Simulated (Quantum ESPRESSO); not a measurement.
# BP (P6_3mc): phonons by level of theory, part 4 of 5

Aim: how far do the phonons of BP (P6_3mc) hang on the functional and the potentials?

Quantum ESPRESSO 7.5; DFT LDA, scalar-relativistic, plane waves, PseudoDojo norm-conserving pseudopotentials.

So far, highest optical zone-centre mode (no LO-TO term) (cm⁻¹): step 6 (modes with the sum rule) 818; step 13 (Wu-Cohen GBRV ultrasoft, cell volume +2.3 %, cutoff 40 Ry) 806.

## (14) A frozen mode, Wu-Cohen GGA, GBRV ultrasoft

Level of this step: DFT Wu-Cohen GGA, scalar-relativistic, plane waves, GBRV ultrasoft pseudopotentials (Quantum ESPRESSO).

The atoms are moved along one mode, by 0.015 Å at most in any Cartesian component, and the restoring forces give its frequency without the response code: a check of the response kernel of this functional.

frozen.in

```
&control
   calculation = 'scf'
   prefix = 'x'
   outdir = './tmp'
   pseudo_dir = './pseudo'
   tprnfor = .true.
/
&system
   ibrav = 4
   celldm(1) = 6.01080729
   celldm(3) = 1.65900829
   nat = 4
   ntyp = 2
   ecutwfc = 40.0
   ecutrho = 240.0
   input_dft = 'wc'
   occupations = 'fixed'
   nbnd = 10
/
&electrons
   conv_thr = 1.0d-11
   mixing_beta = 0.7
   electron_maxstep = 100
/
ATOMIC_SPECIES
 B      10.8100  B.upf
 P      30.9738  P.upf
ATOMIC_POSITIONS crystal
 B      0.673062551   0.336693461   0.500439656
 B      0.339729218   0.670026794   0.000439656
 P      0.664434244   0.332160434   0.874560344
 P      0.331100911   0.665493768   0.374560344
K_POINTS automatic
 9 9 6 0 0 0
```

On the command line:

```bash
$ OMP_NUM_THREADS=1 mpirun -n 8 pw.x -nk 8 -in frozen.in > frozen.out
```

Log:

```text
[banner, memory and clock lines left out]
Program PWSCF v.7.5

     IMPORTANT: XC functional enforced from input :
     Exchange-correlation= WC
                           (   1   4  11   4   0   0   0)
     Any further DFT definition will be discarded
     Please, verify this is what you really want

     G-vector sticks info

     bravais-lattice index     =            4
     lattice parameter (alat)  =       6.0108  a.u.
     unit-cell volume          =     312.0165 (a.u.)^3
     number of atoms/cell      =            4
     number of atomic types    =            2
     number of electrons       =        16.00
     number of Kohn-Sham states=           10
     kinetic-energy cutoff     =      40.0000  Ry
     charge density cutoff     =     240.0000  Ry
     scf convergence threshold =      1.0E-11
     mixing beta               =       0.7000
     number of iterations used =            8  plain     mixing
     Exchange-correlation= WC
                           (   1   4  11   4   0   0   0)

     celldm(1)=   6.010807  celldm(2)=   0.000000  celldm(3)=   1.659008
     celldm(4)=   0.000000  celldm(5)=   0.000000  celldm(6)=   0.000000

     crystal axes: (cart. coord. in units of alat)
               a(1) = (   1.000000   0.000000   0.000000 )
               a(2) = (  -0.500000   0.866025   0.000000 )
               a(3) = (   0.000000   0.000000   1.659008 )

     reciprocal axes: (cart. coord. in units 2 pi/alat)
               b(1) = (  1.000000  0.577350 -0.000000 )
               b(2) = (  0.000000  1.154701  0.000000 )
               b(3) = (  0.000000 -0.000000  0.602770 )

     PseudoPot. # 1 for B  read from file:
     ./pseudo/B.upf
     Pseudo is Ultrasoft + core correction, Zval =  3.0
     Using radial grid of  781 points,  4 beta functions with:
                l(1) =   0
                l(2) =   0
                l(3) =   1
                l(4) =   1
     Q(r) pseudized with  8 coefficients,  rinner =    1.100   1.100   1.100

     PseudoPot. # 2 for P  read from file:
     ./pseudo/P.upf
     Pseudo is Ultrasoft + core correction, Zval =  5.0
     Using radial grid of  903 points,  6 beta functions with:
                l(1) =   0
                l(2) =   0
                l(3) =   1
                l(4) =   1
                l(5) =   2
                l(6) =   2
     Q(r) pseudized with  8 coefficients,  rinner =    1.300   1.300   1.300
                                                       1.300   1.300

     atomic species   valence    mass     pseudopotential
     B                 3.00    10.81000     B ( 1.00)
     P                 5.00    30.97380     P ( 1.00)

     No symmetry found

   Cartesian axes

     site n.     atom                  positions (alat units)
         1        B      tau(   1) = (   0.5047158   0.2915851   0.8302335  )
         2        B      tau(   2) = (   0.0047158   0.5802602   0.0007294  )
         3        P      tau(   3) = (   0.4983540   0.2876594   1.4509029  )
         4        P      tau(   4) = (  -0.0016460   0.5763345   0.6213987  )

     number of k points=   244

     Number of k-points >= 100: set verbosity='high' to print them.

     Dense  grid:    19639 G-vectors     FFT dimensions: (  30,  30,  50)

     Smooth grid:    10637 G-vectors     FFT dimensions: (  25,  25,  45)

     Initial potential from superposition of free atoms

     starting charge      15.9991, renormalised to      16.0000
     Starting wfcs are   16 randomized atomic wfcs

     per-process dynamical memory:    23.0 Mb

     Self-consistent Calculation

     iteration #  1     ecut=    40.00 Ry     beta= 0.70
     Davidson diagonalization with overlap
     ethr =  1.00E-02,  avg # of iterations =  3.1

     total energy              =     -43.78446436 Ry
     estimated scf accuracy    <       0.30192928 Ry

     iteration #  2     ecut=    40.00 Ry     beta= 0.70
     Davidson diagonalization with overlap
     ethr =  1.89E-03,  avg # of iterations =  2.0

     total energy              =     -43.84652660 Ry
     estimated scf accuracy    <       0.03595693 Ry

     iteration #  3     ecut=    40.00 Ry     beta= 0.70
     Davidson diagonalization with overlap
     ethr =  2.25E-04,  avg # of iterations =  3.4

     total energy              =     -43.85134038 Ry
     estimated scf accuracy    <       0.00080964 Ry

     iteration #  4     ecut=    40.00 Ry     beta= 0.70
     Davidson diagonalization with overlap
     ethr =  5.06E-06,  avg # of iterations =  7.9

     total energy              =     -43.85188594 Ry
     estimated scf accuracy    <       0.00051806 Ry

     iteration #  5     ecut=    40.00 Ry     beta= 0.70
     Davidson diagonalization with overlap
     ethr =  3.24E-06,  avg # of iterations =  2.2

     total energy              =     -43.85204914 Ry
     estimated scf accuracy    <       0.00009807 Ry

     iteration #  6     ecut=    40.00 Ry     beta= 0.70
     Davidson diagonalization with overlap
     ethr =  6.13E-07,  avg # of iterations =  4.7

     total energy              =     -43.85209111 Ry
     estimated scf accuracy    <       0.00000291 Ry

     iteration #  7     ecut=    40.00 Ry     beta= 0.70
     Davidson diagonalization with overlap
     ethr =  1.82E-08,  avg # of iterations =  3.9

     total energy              =     -43.85209355 Ry
     estimated scf accuracy    <       0.00000010 Ry

     iteration #  8     ecut=    40.00 Ry     beta= 0.70
     Davidson diagonalization with overlap
     ethr =  6.23E-10,  avg # of iterations =  4.3

     total energy              =     -43.85209357 Ry
     estimated scf accuracy    <       0.00000012 Ry

     iteration #  9     ecut=    40.00 Ry     beta= 0.70
     Davidson diagonalization with overlap
     ethr =  6.23E-10,  avg # of iterations =  2.1

     total energy              =     -43.85209361 Ry
     estimated scf accuracy    <          6.9E-09 Ry

     iteration # 10     ecut=    40.00 Ry     beta= 0.70
     Davidson diagonalization with overlap
     ethr =  4.29E-11,  avg # of iterations =  3.1

     total energy              =     -43.85209361 Ry
     estimated scf accuracy    <          2.6E-09 Ry

     iteration # 11     ecut=    40.00 Ry     beta= 0.70
     Davidson diagonalization with overlap
     ethr =  1.63E-11,  avg # of iterations =  2.6

     total energy              =     -43.85209361 Ry
     estimated scf accuracy    <          7.4E-11 Ry

     iteration # 12     ecut=    40.00 Ry     beta= 0.70
     Davidson diagonalization with overlap
     ethr =  4.61E-13,  avg # of iterations =  4.4

     total energy              =     -43.85209361 Ry
     estimated scf accuracy    <          1.6E-11 Ry

     iteration # 13     ecut=    40.00 Ry     beta= 0.70
     Davidson diagonalization with overlap
     ethr =  1.00E-13,  avg # of iterations =  3.2

     End of self-consistent calculation

     Number of k-points >= 100: set verbosity='high' to print the bands.

     highest occupied, lowest unoccupied level (ev):     9.6569   10.4776

!    total energy              =     -43.85209361 Ry
     estimated scf accuracy    <          1.3E-12 Ry

     The total energy is the sum of the following terms:
     one-electron contribution =      13.59101141 Ry
     hartree contribution      =       2.53026132 Ry
     xc contribution           =     -17.91105917 Ry
     ewald contribution        =     -42.06230717 Ry

     convergence has been achieved in  13 iterations

     Forces acting on atoms (cartesian axes, Ry/au):

     atom    1 type  1   force =    -0.01551292   -0.00952209    0.00037388
     atom    2 type  1   force =    -0.01463593   -0.00908207    0.00035734
     atom    3 type  2   force =     0.01462811    0.00907814   -0.00035857
     atom    4 type  2   force =     0.01552075    0.00952602   -0.00037266

     Total force =     0.035448     Total SCF correction =     0.000000

     XML data file, charge density, pseudopotentials, collected wavefunctions
```

Run time: 10 s. Hardware: 8 MPI ranks of Arm Neoverse V2, shared host.

Read from the output:

```
gap on the k-mesh              : 0.8207 eV
frequency from the forces      : 806.2 cm⁻¹
frequency from linear response : 806.2 cm⁻¹
```

The forces give 806.2 cm⁻¹ against 806.2 cm⁻¹ from linear response after the sum rule.

## (15) A frozen mode, Wu-Cohen GGA, GBRV ultrasoft

The atoms are moved along one mode, by 0.015 Å at most in any Cartesian component, and the restoring forces give its frequency without the response code: a check of the response kernel of this functional.

Edit frozen.in of step 14 so:

```diff
@@ -28,6 +28,6 @@
 ATOMIC_POSITIONS crystal
- B      0.673062551   0.336693461   0.500439656
- B      0.339729218   0.670026794   0.000439656
- P      0.664434244   0.332160434   0.874560344
- P      0.331100911   0.665493768   0.374560344
+ B      0.664488366   0.337901153   0.500439656
+ B      0.335511634   0.662098847   0.000439656
+ P      0.668969270   0.328506897   0.874560344
+ P      0.331030730   0.671493103   0.374560344
 K_POINTS automatic
```

Log:

```text
[banners, grids, parts of the stress and lines that vanish by symmetry left out]
[banner, memory and clock lines left out]
Program PWSCF v.7.5

[...]
Exchange-correlation= WC
                           (   1   4  11   4   0   0   0)
[...]
kinetic-energy cutoff     =      40.0000  Ry
     charge density cutoff     =     240.0000  Ry
     scf convergence threshold =      1.0E-11
[...]
Exchange-correlation= WC
                           (   1   4  11   4   0   0   0)
[...]
2 Sym. Ops. (no inversion) found ( 1 have fractional translation)
[...]
number of k points=   164
[...]
End of self-consistent calculation
[...]
highest occupied, lowest unoccupied level (ev):     9.6357   10.4770
!    total energy              =     -43.85269356 Ry
[...]
convergence has been achieved in  11 iterations
[...]
atom    1 type  1   force =     0.00099179   -0.00086857    0.00007151
     atom    2 type  1   force =    -0.00099179    0.00086857    0.00007151
     atom    3 type  2   force =    -0.00292955    0.00261423   -0.00007151
     atom    4 type  2   force =     0.00292955   -0.00261423   -0.00007151
     Total force =     0.005859     Total SCF correction =     0.000000

     XML data file, charge density, pseudopotentials, collected wavefunctions
```

It took 6.3 s on 8 MPI ranks; 49 s of CPU time.

Numbers from this step:

* gap on the k-mesh: 0.8413 eV
* frequency from the forces: 210.7 cm⁻¹
* frequency from linear response: 210.8 cm⁻¹

The forces give 210.7 cm⁻¹ against 210.8 cm⁻¹ from linear response after the sum rule.

## (16) Relaxing the cell and atoms, vdW-DF-cx, GBRV ultrasoft

The potential files stay those of the level before; they were made for another functional, which input_dft overrides.

This step: DFT vdW-DF-cx, scalar-relativistic, plane waves, GBRV ultrasoft pseudopotentials (Quantum ESPRESSO 7.5).

relax.in

```
&control
   calculation = 'vc-relax'
   prefix = 'x'
   outdir = './tmp'
   pseudo_dir = './pseudo'
   tprnfor = .true.
   tstress = .true.
   forc_conv_thr = 2.0d-05
   etot_conv_thr = 1.0d-07
   nstep = 40
/
&system
   ibrav = 4
   celldm(1) = 5.96410117
   celldm(3) = 1.65936338
   nat = 4
   ntyp = 2
   ecutwfc = 48
   ecutrho = 288.0
   input_dft = 'vdw-df-cx'
   occupations = 'fixed'
   nbnd = 10
/
&electrons
   conv_thr = 1.0d-11
   mixing_beta = 0.7
   electron_maxstep = 100
/
&ions
/
&cell
   press_conv_thr = 0.2
/
ATOMIC_SPECIES
 B      10.8100  B.upf
 P      30.9738  P.upf
ATOMIC_POSITIONS crystal
 B      0.666666667   0.333333333   0.500458734
 B      0.333333333   0.666666667   0.000458734
 P      0.666666667   0.333333333   0.874541266
 P      0.333333333   0.666666667   0.374541266
K_POINTS automatic
 9 9 6 0 0 0
```

On the command line:

```bash
$ OMP_NUM_THREADS=1 mpirun -n 8 pw.x -nk 8 -in relax.in > relax.out
```

Log:

```text
[banners, grids, parts of the stress and lines that vanish by symmetry left out]
[banner, memory and clock lines left out]
Program PWSCF v.7.5

[...]
Exchange-correlation= VDW-DF-CX
                           (   1   4  27   0   1   0   0)
[...]
kinetic-energy cutoff     =      48.0000  Ry
     charge density cutoff     =     288.0000  Ry
     scf convergence threshold =      1.0E-11
[...]
energy convergence thresh.=      1.0E-07
     force convergence thresh. =      2.0E-05
     press convergence thresh. =      2.0E-01
     Exchange-correlation= VDW-DF-CX
                           (   1   4  27   0   1   0   0)
[...]
12 Sym. Ops. (no inversion) found ( 6 have fractional translation)
[...]
number of k points=    48
[...]
End of self-consistent calculation
[...]
highest occupied, lowest unoccupied level (ev):     9.9690   10.7998
[...]
Exchange-correlation= VDW-DF-CX
                           (   1   4  27   0   1   0   0)
[...]
12 Sym. Ops. (no inversion) found ( 6 have fractional translation)
[...]
number of k points=    48
[...]
c_bands:  2 eigenvalues not converged
[...]
End of self-consistent calculation
[...]
highest occupied, lowest unoccupied level (ev):     9.5682   10.5159
!    total energy              =     -43.94471431 Ry
[...]
convergence has been achieved in  13 iterations
[...]
atom    1 type  1   force =     0.00000000    0.00000000   -0.00001530
     atom    2 type  1   force =    -0.00000000    0.00000000   -0.00001530
     atom    3 type  2   force =     0.00000000    0.00000000    0.00001530
     atom    4 type  2   force =    -0.00000000    0.00000000    0.00001530
     Total force =     0.000031     Total SCF correction =     0.000000
[...]
total   stress  (Ry/bohr**3)                   (kbar)     P=       -0.06
[...]
XML data file, charge density, pseudopotentials, collected wavefunctions
```

Elapsed: 35 s, on 8 MPI ranks.

Relaxation path:

| step | energy less that of the first step (eV) | largest force (eV/Å) | pressure (GPa) | volume (Å³) |
| --- | --- | --- | --- | --- |
| 1 | 0.0000 | 0.0233 | 4.99 | 45.18 |
| 2 | -0.0195 | 0.0082 | 0.49 | 46.33 |
| 3 | -0.0197 | 0.0021 | 0.02 | 46.47 |
| 4 | -0.0197 | 0.0009 | 0.00 | 46.47 |
| 5 | -0.0197 | 0.0004 | 0.00 | 46.47 |
| 6 | -0.0200 | 0.0004 | -0.01 | 46.47 |

| conventional cell, symmetrised | before | after | change |
| --- | --- | --- | --- |
| a (Å) | 3.156 | 3.186 | +0.9 % |
| b (Å) | 3.156 | 3.186 | +0.9 % |
| c (Å) | 5.237 | 5.287 | +1.0 % |
| volume (Å³/atom) | 11.29 | 11.62 | +2.9 % |

Final coordinates:

```
CELL_PARAMETERS angstrom
3.18573 0.00000 0.00000
-1.59286 2.75892 0.00000
0.00000 0.00000 5.28734
ATOMIC_POSITIONS crystal
B 0.66667 0.33333 0.50050
B 0.33333 0.66667 0.00050
P 0.66667 0.33333 0.87450
P 0.33333 0.66667 0.37450
```

This step gave:

| Item | Value |
| --- | --- |
| volume per atom | 11.62 Å³ |
| pressure | -0.006000 GPa |
| gap on the k-mesh | 0.9477 eV |

The volume changes by +2.9 % from the cell with which this run began.

## (17) Ground state, vdW-DF-cx, GBRV ultrasoft

scf.in

```
&control
   calculation = 'scf'
   prefix = 'x'
   outdir = './tmp'
   pseudo_dir = './pseudo'
   tprnfor = .true.
   tstress = .true.
/
&system
   ibrav = 4
   celldm(1) = 6.02015404
   celldm(3) = 1.65969499
   nat = 4
   ntyp = 2
   ecutwfc = 40.0
   ecutrho = 240.0
   input_dft = 'vdw-df-cx'
   occupations = 'fixed'
   nbnd = 10
/
&electrons
   conv_thr = 1.0d-12
   mixing_beta = 0.7
   electron_maxstep = 100
/
ATOMIC_SPECIES
 B      10.8100  B.upf
 P      30.9738  P.upf
ATOMIC_POSITIONS crystal
 B      0.666666667   0.333333333   0.500502152
 B      0.333333333   0.666666667   0.000502152
 P      0.666666667   0.333333333   0.874497848
 P      0.333333333   0.666666667   0.374497848
K_POINTS automatic
 9 9 6 0 0 0
```

On the command line:

```bash
$ OMP_NUM_THREADS=1 mpirun -n 8 pw.x -nk 8 -in scf.in > scf.out
```

Log:

```text
[banners, grids, parts of the stress and lines that vanish by symmetry left out]
[banner, memory and clock lines left out]
Program PWSCF v.7.5

[...]
Exchange-correlation= VDW-DF-CX
                           (   1   4  27   0   1   0   0)
[...]
kinetic-energy cutoff     =      40.0000  Ry
     charge density cutoff     =     240.0000  Ry
     scf convergence threshold =      1.0E-12
[...]
Exchange-correlation= VDW-DF-CX
                           (   1   4  27   0   1   0   0)
[...]
12 Sym. Ops. (no inversion) found ( 6 have fractional translation)
[...]
number of k points=    48
[...]
c_bands:  1 eigenvalues not converged
[...]
End of self-consistent calculation
[...]
highest occupied, lowest unoccupied level (ev):     9.5685   10.5161
!    total energy              =     -43.94458639 Ry
[...]
convergence has been achieved in  15 iterations
[...]
atom    1 type  1   force =    -0.00000000   -0.00000000   -0.00001409
     atom    2 type  1   force =     0.00000000    0.00000000   -0.00001409
     atom    3 type  2   force =    -0.00000000   -0.00000000    0.00001409
     atom    4 type  2   force =     0.00000000    0.00000000    0.00001409
     Total force =     0.000028     Total SCF correction =     0.000000
[...]
total   stress  (Ry/bohr**3)                   (kbar)     P=        0.11
[...]
XML data file, charge density, pseudopotentials, collected wavefunctions
```

Wall time 12 s (8 MPI ranks).

This step gave:

| Property | Result |
| --- | --- |
| pressure | 0.01067 GPa |
| gap on the k-mesh | 0.9476 eV |

## (18) Zone-centre response, vdW-DF-cx, GBRV ultrasoft

It starts from a fresh copy of the ground state of step 17.

ph.in

```
phonons
&inputph
   prefix = 'x'
   outdir = './tmp'
   fildyn = 'g.dyn'
   tr2_ph = 1.0d-18
   epsil = .true.
/
0.000000000000 0.000000000000 0.000000000000
```

On the command line:

```bash
$ OMP_NUM_THREADS=1 mpirun -n 8 ph.x -nk 8 -in ph.in > ph.out
```

Log:

```text
[banners, grids, parts of the stress and lines that vanish by symmetry left out]
[banner, memory and clock lines left out]
Program PHONON v.7.5

[...]
Exchange-correlation= VDW-DF-CX
                           (   1   4  27   0   1   0   0)
[...]
kinetic-energy cut-off    =      40.0000  Ry
     charge density cut-off    =     240.0000  Ry
     convergence threshold     =      1.0E-18
[...]
Exchange-correlation= VDW-DF-CX
                           (   1   4  27   0   1   0   0)
[...]
q = (   0.0000000   0.0000000   0.0000000 )
     13 Sym.Ops. (with q -> -q+G )
     G cutoff =  220.3265  (  19663 G-vectors)     FFT grid: ( 30, 30, 50)
     G cutoff =  146.8843  (  10685 G-vectors)  smooth grid: ( 25, 25, 48)
     number of k points=    48
[...]
Mode symmetry, C_6v (6mm)  point group:
[...]
Dielectric constant
[...]
End of electric fields calculation
          Dielectric constant in cartesian axis
[...]
freq (    2) =      -0.192636 [THz] =      -6.425653 [cm-1]
     freq (    3) =       0.461737 [THz] =      15.401894 [cm-1]
     freq (    4) =       6.291249 [THz] =     209.853463 [cm-1]
     freq (    5) =       6.291249 [THz] =     209.853463 [cm-1]
     freq (    6) =      15.386097 [THz] =     513.224952 [cm-1]
     freq (    7) =      22.730055 [THz] =     758.193012 [cm-1]
     freq (    8) =      22.909944 [THz] =     764.193458 [cm-1]
     freq (    9) =      22.909944 [THz] =     764.193458 [cm-1]
     freq (   10) =      23.844469 [THz] =     795.365857 [cm-1]
     freq (   11) =      24.094212 [THz] =     803.696409 [cm-1]
     freq (   12) =      24.094212 [THz] =     803.696409 [cm-1]
[...]
Mode symmetry, C_6v (6mm)  point group:
     freq (   1-   2) =         -6.4  [cm-1]   --> E_1             I+R
     freq (   3-   3) =         15.4  [cm-1]   --> A_1             I+R
     freq (   4-   5) =        209.9  [cm-1]   --> E_2             R
     freq (   6-   6) =        513.2  [cm-1]   --> B_1
     freq (   7-   7) =        758.2  [cm-1]   --> B_1
     freq (   8-   9) =        764.2  [cm-1]   --> E_2             R
     freq (  10-  10) =        795.4  [cm-1]   --> A_1             I+R
     freq (  11-  12) =        803.7  [cm-1]   --> E_1             I+R
```

Run time: 1.7 min. Hardware: 8 MPI ranks; 14 min of CPU time.

Read from the output:

| Item | Value |
| --- | --- |
| miss of the charge sum rule | 0.06652 e |
| largest acoustic frequency at the zone centre before the sum rule | 15.4 cm⁻¹ |
| highest optical zone-centre mode (no LO-TO term) | 803.7 cm⁻¹ |
| lowest optical zone-centre mode | 209.8 cm⁻¹ |
| mean high-frequency dielectric constant | 9.283 |
| largest Born charge in size (third of the trace) | 0.5566 e |

Born charge (rows field, columns displacement), before the sum rule (e), principal values of the symmetric part by kind of site:

| atom | atoms with these values | low | middle | high | mean |
| --- | --- | --- | --- | --- | --- |
| B1 | 2 | -0.5628 | -0.5628 | -0.5441 | -0.5566 |
| P3 | 2 | 0.5295 | 0.5295 | 0.5449 | 0.5346 |

In full for P3:

```
0.5295 0.0000 0.0000
0.0000 0.5295 0.0000
0.0000 0.0000 0.5449
```

The acoustic modes at Γ come out as far as 15.4 cm⁻¹ from zero, where they should vanish, a sizeable error of basis and grid or of the response kernel of this functional; the Born charges miss their sum rule by 0.067 e, too much: mesh or cutoff is short for the field response.

(Continued in part 5 of 5.)

[Host names and launcher messages were left out of these logs when they were recorded.]

[Logs are printed without paths, hosts, clocks, repeated set-up lines and the standing remarks that a program may print on its own settings, such as how far it seeks lower states.]

[Hosts, paths, dates, database ids (printed as entryN), source tags and the programs' standing remarks are cut or masked in the printed files.]
